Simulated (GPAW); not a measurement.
# WN2 (R-3m): the N K absorption edge, part 3 of 3

What does one-electron theory with a core hole give for the N K edge of WN2 (R-3m)?

GPAW 26.7.0; X-ray absorption from dipole matrix elements to empty bands, plane-wave PAW LDA.

So far. Step 5 (Spectrum with XCH, N atom 2): Main maxima below 24 eV (height): 2.4 eV (4.54), 4.2 eV (2.27), 13.3 eV (0.63) and 19.4 eV (0.50).  Step 5 (Spectrum with XCH, N atom 2): The total-energy difference is 402.83 eV. One term is added: -7.76 eV, since the hole is spin-paired here and a spin-polarised one costs that much less in the free atom (computed apart). The photon energy is then 395.07 eV.

## (7) Spectrum with XCH, N atom 2

A smaller cell brings the holes closer; here they are 2.9 Å apart.

Changed against the first core-hole run: supercell atoms from 12 to 3; the field's mesh follows (5×5×5 to 8×8×8).

xas.py

```python
import numpy as np
from ase import Atoms
from ase.parallel import parprint, paropen
from gpaw import GPAW, PW, FermiDirac, Mixer, MixerDif, setup_paths
from gpaw.test import gen
setup_paths.insert(0, '.')
gen('N', name='fch1s', xcname='LDA', corehole=(1, 0, 1), write_xml=True)
from gpaw.mpi import world
world.barrier()

atoms = Atoms('WN2',
    cell=[[-2.89, 0, 0],
     [1.445, -2.50281342, 0],
     [1.445, 0.83427114, 5.46666667]],
    scaled_positions=[[0, 0, 0],
     [0.646, 0.823, 0.469],
     [0.354, 0.177, 0.531]],
    pbc=True)
atoms.calc = calc = GPAW(legacy_gpaw=True, mode=PW(500, force_complex_dtype=True), xc='LDA', setups={1: 'fch1s'},
    kpts={'size': (8, 8, 8), 'gamma': True}, occupations=FermiDirac(0.1),
    charge=-1, mixer=Mixer(0.1, 5, 50), maxiter=150,
    convergence={'density': 0.0001, 'eigenstates': 1e-6}, txt='scf.txt')
energy = atoms.get_potential_energy() + calc.get_reference_energy()
ef = calc.get_fermi_level()
out = dict(energy=energy, fermi=ef, forces=atoms.get_forces().tolist())
parprint(f'all-electron energy {energy:.4f} eV, Fermi level {ef:.4f} eV')
ev = np.array([[calc.get_eigenvalues(k, s) for k in range(len(calc.get_ibz_k_points()))] for s in range(calc.get_number_of_spins())])
out['homo'], out['lumo'], out['counts'] = ev[ev < ef].max(), ev[ev > ef].min(), sorted(set((ev < ef).sum((0, 2)).tolist()))
out['filled'] = (ev[:, 0] < ef).sum(1).tolist()

from ase.units import Ha
from gpaw.xas import dipole_matrix_elements
nb = int(calc.get_number_of_electrons() / 2) + 32
top = nb
nscf = calc.fixed_density(kpts={'size': (10, 10, 10), 'gamma': True},
    convergence={'eigenstates': 1.0}, txt='nscf.txt')
nscf.diagonalize_full_hamiltonian(nbands=nb)
cell = atoms.cell.array
ops = [cell.T @ U.T @ np.linalg.inv(cell.T) for U in nscf.wfs.kd.symmetry.op_scc]
E = np.arange(-6, 34, 0.1)
fwhm = np.interp(E, [4, 25], [0.9, 3.5])
Y, X, zero, highest = 0, 0, 1e9, 1e9
for spin in range(nscf.get_number_of_spins()):
    wfs = nscf.wfs
    mine = wfs.bd.get_slice()  # this rank's bands
    A = dipole_matrix_elements(wfs.setups[1])
    eps = np.zeros((wfs.kd.nibzkpts, nb))
    d = np.zeros((3, A.shape[1], wfs.kd.nibzkpts, nb), complex)
    for kpt in wfs.kpt_u:
        if kpt.s == spin and 1 in kpt.P_ani:
            eps[kpt.k, mine] = kpt.eps_n * Ha
            d[:, :, kpt.k, mine] = (kpt.weight * wfs.nspins / 2) ** 0.5 * np.inner(A, kpt.P_ani[1])
    world.sum(eps)
    world.sum(d)
    T = np.einsum('amkn,bmkn->abkn', d, d.conj()).real
    T = sum(np.einsum('ai,ijkn,bj->abkn', R, T, R) for R in ops) / len(ops)
    empty = eps > ef
    zero, highest = min(zero, eps[empty].min()), min(highest, eps[:, top - 1].min())
    lines = [(eps, T, empty)] if spin == 0 else lines + [(eps, T, empty)]
for eps, T, empty in lines:
    f = np.einsum('aakn->akn', T).reshape(3, -1)
    x = eps.ravel() - zero
    w = np.interp(x, E, fwhm) / 2.35482
    g = np.exp(-0.5 * ((E[:, None] - x) / w) ** 2) / (w * (2 * np.pi) ** 0.5)
    Y = Y + (f * empty.ravel()) @ g.T
    X = X + (f * ~empty.ravel()) @ g.T
out.update(E=E.round(2).tolist(), xas=Y.tolist(), xes=X.tolist(), zero=zero, valid=highest - zero, nk=len(eps), nb=nb)
for i in range(0, len(E), 10):
    parprint(f'{E[i]:7.2f}', *(f'{v:10.3e}' for v in Y[:, i]))
import json
with paropen('out.json', 'w') as f:
    json.dump(out, f)
```

Launch:

```sh
> OMP_NUM_THREADS=1 mpirun -n 4 gpaw python xas.py
```

Numbers of over 12 decimals in the logs are rounded to 6 here.

The program printed:

```text
Input parameters:
  charge: -1
  convergence: {density: 0.0001,
                eigenstates: 1e-06}
  kpts: {gamma: True,
         size: (8, 8, 8)}
  maxiter: 150
  mixer: {backend: pulay,
          beta: 0.1,
          method: separate,
          nmaxold: 5,
          weight: 50}
  mode: {ecut: 500.0,
         force_complex_dtype: True,
         name: pw}
  occupations: {fixmagmom: False,
[...]
warnings.warn('Using symmetrized grid: ({},{},{}).\n'.format(*N_c))
<dir> UserWarning: Initial realspace grid (15,15,30) inconsistent with symmetries.
  warnings.warn(
<dir> UserWarning: Using symmetrized grid: (30,30,30).

  warnings.warn('Using symmetrized grid: ({},{},{}).\n'.format(*N_c))
all-electron energy -441076.7104 eV, Fermi level 7.7364 eV
[...]
32.00  7.579e-05  7.579e-05  5.288e-05
  33.00  6.485e-05  6.485e-05  5.072e-05
[key lines of the parts left out:]
Converged after 16 iterations.
Dipole moment: (0.113319, 0.057558, 0.026067) |e|*Ang
Free energy:    -35.626223
Fermi level: 7.73645
```

Run time: 3 min. Hardware: 4 MPI ranks of Intel Xeon Platinum 8488C (Sapphire Rapids), shared host; peak memory 0.39 GiB; 12 min of CPU time.

These settings depart from the first run's and aren't meant as converged.

The scaled spectrum changes by 39 % r.m.s. Another feature, at 4.0 eV (4.24), becomes the highest below 16 eV; the one at 2.4 eV (4.54) is now at 2.3 eV (3.83).

| E (eV) | first run | this run |
| --- | --- | --- |
| -2.0 | 0.00 | 0.00 |
| -0.5 | 0.32 | 0.18 |
| 1.0 | 2.57 | 1.89 |
| 2.5 | 4.53 | 3.79 |
| 4.0 | 2.14 | 4.24 |
| 5.5 | 1.09 | 0.18 |
| 7.0 | 0.25 | 0.20 |
| 8.5 | 0.30 | 0.29 |
| 10.0 | 0.21 | 0.17 |
| 11.5 | 0.30 | 0.30 |
| 13.0 | 0.62 | 0.62 |
| 14.5 | 0.47 | 0.43 |
| 16.0 | 0.30 | 0.29 |
| 17.5 | 0.39 | 0.40 |
| 19.0 | 0.49 | 0.50 |
| 20.5 | 0.46 | 0.46 |
| 22.0 | 0.42 | 0.43 |
| 23.5 | 0.40 | 0.42 |
| 25.0 | 0.37 | 0.39 |
| 26.5 | 0.41 | 0.43 |
| 28.0 | 0.50 | 0.51 |
| 29.5 | 0.55 | 0.55 |
| 31.0 | 0.52 | 0.52 |

## (8) What the core hole does

Both curves are counted from their own zero, so only the shift of weight within the empty states shows.

| E (eV) | no hole | XCH |
| --- | --- | --- |
| -2.0 | 0.00 | 0.00 |
| -1.0 | 0.01 | 0.02 |
| 0.0 | 0.92 | 1.55 |
| 1.0 | 2.08 | 2.57 |
| 2.0 | 1.61 | 3.81 |
| 3.0 | 2.27 | 3.25 |
| 4.0 | 2.80 | 2.14 |
| 5.0 | 2.70 | 1.35 |
| 6.0 | 2.54 | 0.84 |
| 7.0 | 0.56 | 0.25 |
| 8.0 | 0.38 | 0.28 |
| 9.0 | 0.33 | 0.27 |
| 10.0 | 0.23 | 0.21 |
| 11.0 | 0.24 | 0.23 |
| 12.0 | 0.41 | 0.41 |
| 13.0 | 0.63 | 0.62 |
| 14.0 | 0.59 | 0.56 |
| 15.0 | 0.40 | 0.38 |
| 16.0 | 0.27 | 0.30 |
| 17.0 | 0.28 | 0.35 |
| 18.0 | 0.36 | 0.43 |
| 19.0 | 0.43 | 0.49 |
| 20.0 | 0.44 | 0.49 |
| 21.0 | 0.40 | 0.44 |
| 22.0 | 0.38 | 0.42 |
| 23.0 | 0.37 | 0.41 |
| 24.0 | 0.35 | 0.38 |
| 25.0 | 0.33 | 0.37 |
| 26.0 | 0.33 | 0.39 |
| 27.0 | 0.36 | 0.44 |
| 28.0 | 0.41 | 0.50 |
| 29.0 | 0.44 | 0.54 |
| 30.0 | 0.45 | 0.55 |
| 31.0 | 0.44 | 0.52 |
| 32.0 | 0.41 | 0.49 |

With each curve scaled to its own mean, the area from −2 to 6 eV with the hole is 15.1 against 13.8, and the centre of weight from −1 to 20 eV moves by -0.6 eV (first and strongest maxima below 20 eV: 0.9 eV (2.08), 3.9 eV (2.81) and 5.6 eV (2.98) without the hole, 2.4 eV (4.54), 4.2 eV (2.27) and 13.3 eV (0.63) with it); the shape changes all the same, by 58 % r.m.s.

## (9) What came out

```json
{
  "absorber and edge": "N K, atom 2 of the ground-state input (counted from 1)",
  "surroundings": "3 N at 1.70 Å (pyramidal, site symmetry 3m)",
  "highest intensity below 16 eV": "2.4 eV above the zero, height 4.54",
  "photon energy of the zero, with the added terms": "395.1 eV (raw 402.8 eV; LDA puts this hole about 4 eV below PBE, itself good to a few eV)"
}
```

**Reading.** The N K edge of atom 2, with 3 N at 1.70 Å (pyramidal, site symmetry 3m), has its highest intensity of the first 16 eV at 2.4 eV above the zero, near 397 eV in photon energy (LDA puts this hole about 4 eV below PBE, itself good to a few eV), 4.5 times the mean level of the first 20 eV (Gaussian full width 0.9 eV up to 4 eV, rising linearly to 3.5 eV at 25 eV). With each curve scaled to its own mean, the area from −2 to 6 eV with the hole is 15.1 against 13.8, and the centre of weight from −1 to 20 eV moves by -0.6 eV (first and strongest maxima below 20 eV: 0.9 eV (2.08), 3.9 eV (2.81) and 5.6 eV (2.98) without the hole, 2.4 eV (4.54), 4.2 eV (2.27) and 13.3 eV (0.63) with it); the shape changes all the same, by 58 % r.m.s. A cell with holes 2.9 Å apart changes the curve by 39 % r.m.s. (38 % after the best shift). At the N K edge of atom 2 polarisation matters most near 2.5 eV, where the curves differ by 5.5 on this scale. 1 further run of this session is left out of this account as redundant. The holes are only 5.8 Å apart, so the shape is probably not converged with cell size; no larger cell was run here. The mesh is coarse (0.25 Å⁻¹ between points), so small maxima may be mesh ripples. Lifetime broadening is put in by hand, and intensities beyond about 20 eV depend on it and on the partial waves; weight that the partial waves miss at high energy is lost. The structure is a published determination, not relaxed.

[Banner, clock and machine lines of the logs are left out without a mark of their own.]

[Logs are printed without paths, hosts, clocks, repeated set-up lines and the standing remarks that a program may print on its own settings, such as how far it seeks lower states.]

[Hosts, paths, dates, database ids (printed as entryN), source tags and the programs' standing remarks are cut or masked in the printed files.]

[Lists of maxima count a maximum above −3 eV only where it reaches 4 % of the highest in the window and stands out from its surroundings by 2 % of it (1.5 % where it reaches 55 %); shoulders and weaker maxima are passed over, and of the rest the first, up to two pre-edge ones and the few strongest are named.]
